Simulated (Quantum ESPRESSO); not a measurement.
# Collinear magnetic orders of HoN with Quantum ESPRESSO

Aim: find out which collinear order of HoN costs least.

Main program and level: Quantum ESPRESSO 7.5; PBE; plane waves with SSSP 1.3 efficiency PBE potentials, no spin-orbit coupling.

Report form: the programs' logs are mostly left out.

## 1. Set-up

It takes space group Fm-3m (No. 225, cubic). The conventional cell has a = 4.870 Å, b = 4.870 Å, c = 4.870 Å, α = 90.00°, β = 90.00°, γ = 90.00°. Nearest to Ho lie 6 N at 2.44 Å. Nearest to N lie 6 Ho at 2.44 Å. Farther neighbours and most contacts between anions are not listed.

The cell comes from the Crystallography Open Database.

The settings of this session are cheaper than careful work needs (see the inputs), so it shows what such settings give, not the properties of the crystal.

## 2. Run 1 (ferro +)

The signs are those of the starting moments on the seeded atoms, the atoms that are given a moment.

ASE passes magmoms on as starting_magnetization. pw.x reads values of 1 or more as Bohr magnetons; where all are smaller, it reads them as fractions of the valence charge.

Input file pw.py:

```python
from ase import Atoms
from ase.calculators.espresso import Espresso, EspressoProfile

atoms = Atoms(['Ho', 'N'],
    cell=[[0.0, 2.435, 2.435],
         [2.435, 0.0, 2.435],
         [2.435, 2.435, 0.0]],
    scaled_positions=[[0.0, 0.0, 0.0],
         [0.5, 0.5, 0.5]],
    pbc=True,
    magmoms=[4.0, 0.0])
input_data = {
    'control': {'calculation': 'scf', 'prefix': 'pwscf', 'outdir': './tmp', 'disk_io': 'nowf'},
    'system': {'ecutwfc': 60.0, 'ecutrho': 480.0, 'nbnd': 22, 'occupations': 'smearing', 'smearing': 'fd', 'degauss': 0.00734986, 'nspin': 2},
    'electrons': {'conv_thr': 2e-06, 'electron_maxstep': 150, 'mixing_beta': 0.3},
}
atoms.calc = Espresso(
    profile=EspressoProfile(command='mpirun -n 2 pw.x -nk 2', pseudo_dir='pseudo'),
    pseudopotentials={'Ho': 'Ho.paw.z_21.atompaw.wentzcovitch.v1.2.upf', 'N': 'N.pbe-n-radius_5.UPF'},
    input_data=input_data,
    kpts=(8, 8, 8),
    koffset=(0, 0, 0))
atoms.get_potential_energy()
energy = atoms.calc.results['free_energy']
print(f'free energy: {energy:.6f} eV')
print('site moments (muB):', atoms.get_magnetic_moments().round(3))
```

Input file espresso.pwi:

```
&CONTROL
   calculation      = 'scf'
   outdir           = './tmp'
   prefix           = 'pwscf'
   disk_io          = 'nowf'
   pseudo_dir       = 'pseudo'
/
&SYSTEM
   nbnd             = 22
   ecutwfc          = 60.0
   ecutrho          = 480.0
   occupations      = 'smearing'
   degauss          = 0.00734986
   smearing         = 'fd'
   nspin            = 2
   starting_magnetization(1) = 4.0
   starting_magnetization(2) = 0.0
   ntyp             = 2
   nat              = 2
   ibrav            = 0
/
&ELECTRONS
   electron_maxstep = 150
   conv_thr         = 2e-06
   mixing_beta      = 0.3
/
&IONS
/
&CELL
/
&FCP
/
&RISM
/
ATOMIC_SPECIES
Ho  164.93033 Ho.paw.z_21.atompaw.wentzcovitch.v1.2.upf
N  14.007 N.pbe-n-radius_5.UPF

K_POINTS automatic
8 8 8  0 0 0

CELL_PARAMETERS angstrom
0.00000000000000 2.43500000000000 2.43500000000000
2.43500000000000 0.00000000000000 2.43500000000000
2.43500000000000 2.43500000000000 0.00000000000000

ATOMIC_POSITIONS angstrom
Ho  0.0000000000 0.0000000000 0.0000000000  
N  2.4350000000 2.4350000000 2.4350000000
```

Run with:

```console
$ OMP_NUM_THREADS=1 python3 pw.py > pw.log
```

Wall time 50 s (2 MPI ranks of Intel Xeon at 2.60GHz (Ice Lake), shared host); peak memory 0.59 GiB; 99 s of CPU time.

Spin moment in the atom's sphere by atom:

| atom | spin moment in the atom's sphere (μB) |
| --- | --- |
| Ho1 | 3.84 |
| N2 | 0.12 |

Numbers from this step:

```yaml
smearing_term_ts: 0.3721 eV
magnetization: 4.003 μB
absolute_magnetization: 4.009 μB
final_state: ferromagnetic
```

## 3. Start 2: antiferro q=(0,1/2,1/2) +−

The cell is doubled to 4 atoms to hold this order. The wavevector q is in fractions of the reciprocal vectors of the crystal's primitive cell, as the cells of these inputs are built from it; moments change sign between cells as cos(2π q·R).

Input file pw.py:

```python
from ase import Atoms
from ase.calculators.espresso import Espresso, EspressoProfile

atoms = Atoms(['Ho', 'Ho', 'N', 'N'],
    cell=[[0.0, 2.435, 2.435],
         [4.87, 0.0, 4.87],
         [4.87, 2.435, 2.435]],
    scaled_positions=[[0.0, 0.0, 0.0],
         [0.0, 0.5, 0.0],
         [0.5, 0.0, 0.5],
         [0.5, 0.5, 0.5]],
    pbc=True,
    magmoms=[4.0, -4.0, 0.0, 0.0])
input_data = {
    'control': {'calculation': 'scf', 'prefix': 'pwscf', 'outdir': './tmp', 'disk_io': 'nowf'},
    'system': {'ecutwfc': 60.0, 'ecutrho': 480.0, 'nbnd': 35, 'occupations': 'smearing', 'smearing': 'fd', 'degauss': 0.00734986, 'nspin': 2},
    'electrons': {'conv_thr': 4e-06, 'electron_maxstep': 150, 'mixing_beta': 0.3},
}
atoms.calc = Espresso(
    profile=EspressoProfile(command='mpirun -n 2 pw.x -nk 2', pseudo_dir='pseudo'),
    pseudopotentials={'Ho': 'Ho.paw.z_21.atompaw.wentzcovitch.v1.2.upf', 'N': 'N.pbe-n-radius_5.UPF'},
    input_data=input_data,
    kpts=(8, 4, 8),
    koffset=(0, 0, 0))
atoms.get_potential_energy()
energy = atoms.calc.results['free_energy']
print(f'free energy: {energy:.6f} eV')
print('site moments (muB):', atoms.get_magnetic_moments().round(3))
```

Run with:

```console
$ OMP_NUM_THREADS=1 python3 pw.py > pw.log
```

Run time: 19 min. Hardware: 2 MPI ranks; peak memory 1.1 GiB.

Residual by cycle:

cycle, log10 residual and a bar from the least value:
```
        1        1.9 ########################
        9        2.6 ############################
       18        2.5 ###########################
       26        2.6 ############################
       34        3.0 ##############################
       42        2.3 ##########################
       51        2.2 ##########################
       59        0.5 ################
       67       -0.7 #########
       75       -1.7 ###
       84       -1.1 ######
       92       -2.2
```

The run was cut off at its time limit.

After 92 cycles the residual stands at 0.0065.

## 4. Start 3: antiferro q=(0,0,1/2) +−

This order needs a doubled cell of 4 atoms.

pw.py: that of step 3 with these lines changed.

```diff
@@ -5,8 +5,8 @@
     cell=[[0.0, 2.435, 2.435],
-         [4.87, 0.0, 4.87],
-         [4.87, 2.435, 2.435]],
+         [2.435, 0.0, 2.435],
+         [4.87, 4.87, 0.0]],
     scaled_positions=[[0.0, 0.0, 0.0],
-         [0.0, 0.5, 0.0],
-         [0.5, 0.0, 0.5],
-         [0.5, 0.5, 0.5]],
+         [0.0, 0.0, 0.5],
+         [0.5, 0.5, 0.25],
+         [0.5, 0.5, 0.75]],
     pbc=True,
@@ -22,3 +22,3 @@
     input_data=input_data,
-    kpts=(8, 4, 8),
+    kpts=(8, 8, 4),
     koffset=(0, 0, 0))
```

Run with:

```console
$ OMP_NUM_THREADS=1 python3 pw.py > pw.log
```

It took 9.8 min on 2 MPI ranks; peak memory 1.1 GiB.

Spin moment in the atom's sphere by atom:

| atom | spin moment in the atom's sphere (μB) |
| --- | --- |
| Ho1 | 3.81 |
| Ho2 | -3.81 |
| N3 | 0.00 |
| N4 | 0.00 |

This step gave:

| Item | Value |
| --- | --- |
| smearing term TS | 0.7672 eV |
| magnetization | 0 μB |
| absolute magnetization | 7.701 μB |
| final state | antiferromagnetic |

## 5. Run 4 (no spin polarisation)

Input file pw.py:

```python
from ase import Atoms
from ase.calculators.espresso import Espresso, EspressoProfile

atoms = Atoms(['Ho', 'N'],
    cell=[[0.0, 2.435, 2.435],
         [2.435, 0.0, 2.435],
         [2.435, 2.435, 0.0]],
    scaled_positions=[[0.0, 0.0, 0.0],
         [0.5, 0.5, 0.5]],
    pbc=True)
input_data = {
    'control': {'calculation': 'scf', 'prefix': 'pwscf', 'outdir': './tmp', 'disk_io': 'nowf'},
    'system': {'ecutwfc': 60.0, 'ecutrho': 480.0, 'nbnd': 20, 'occupations': 'smearing', 'smearing': 'fd', 'degauss': 0.00734986},
    'electrons': {'conv_thr': 2e-06, 'electron_maxstep': 150, 'mixing_beta': 0.3},
}
atoms.calc = Espresso(
    profile=EspressoProfile(command='mpirun -n 2 pw.x -nk 2', pseudo_dir='pseudo'),
    pseudopotentials={'Ho': 'Ho.paw.z_21.atompaw.wentzcovitch.v1.2.upf', 'N': 'N.pbe-n-radius_5.UPF'},
    input_data=input_data,
    kpts=(8, 8, 8),
    koffset=(0, 0, 0))
atoms.get_potential_energy()
energy = atoms.calc.results['free_energy']
print(f'free energy: {energy:.6f} eV')
```

Run with:

```console
$ OMP_NUM_THREADS=1 python3 pw.py > pw.log
```

Run time: 24 s. Hardware: 2 MPI ranks; peak memory 0.29 GiB; 48 s of CPU time.

Read from the output:

* smearing term TS: 0.5798 eV
* final state: non-magnetic (no spin polarisation)

## 6. Ranking

An order is kept where moments of 0.15 μB or more survive with the typed signs; meshes match where a doubled cell samples the same k points as the first cell.

Orders:

| start | final state | typed order kept | energy over the lowest (meV a seeded atom) | largest site moment (μB) | net moment (μB a cell of the first run) | mesh matched | CPU time (s) |
| --- | --- | --- | --- | --- | --- | --- | --- |
| ferro + | ferromagnetic | yes | 0 | 3.843 | 4.003 | yes | 98.87 |
| antiferro q=(0,0,1/2) +- | antiferromagnetic | yes | 5.549 | 3.81 | 0 | yes | 1171 |
| no spin polarisation | non-magnetic | - | 2159 | 0 | 0 | yes | 47.93 |

## 7. Results

```
lowest state found      : ferromagnetic (from ferro +)
largest site moment     : 3.84 μB
next state with moments : antiferromagnetic, 5.55 meV a seeded atom higher
state without moments   : 2159 meV a seeded atom higher
```

In words: Forming the moments gains more than four times the spread of the orders, as local moments do. The smearing terms TS of the orders run from 372 to 384 meV a seeded atom, so the differences would change at a smaller width: an order with a larger TS is lowered more by the smearing. Only these 3 starts were compared; other wavevectors, canted and longer-period orders were not. 1 further start did not converge. Open 4f shells have many stationary orbital fillings, so the state need not be the lowest, and spin-only moments miss the orbital part. Without a U the 4f states are treated as itinerant, which they seldom are. Energies are free energies at an electronic temperature of 1160 K, which lowers moments and differences where the moments are itinerant.

[Logs and program files are shortened in this print: banners, set-up blocks, solver, clock and traceback lines can be left out without a mark of their own.]

[Logs are printed without paths, hosts, clocks, repeated set-up lines and the standing remarks that a program may print on its own settings, such as how far it seeks lower states.]

[Hosts, paths, dates, database ids (printed as entryN), source tags and the programs' standing remarks are cut or masked in the printed files.]

[Where a cell is said to come from a database of computed structures, the database is the Materials Project.]
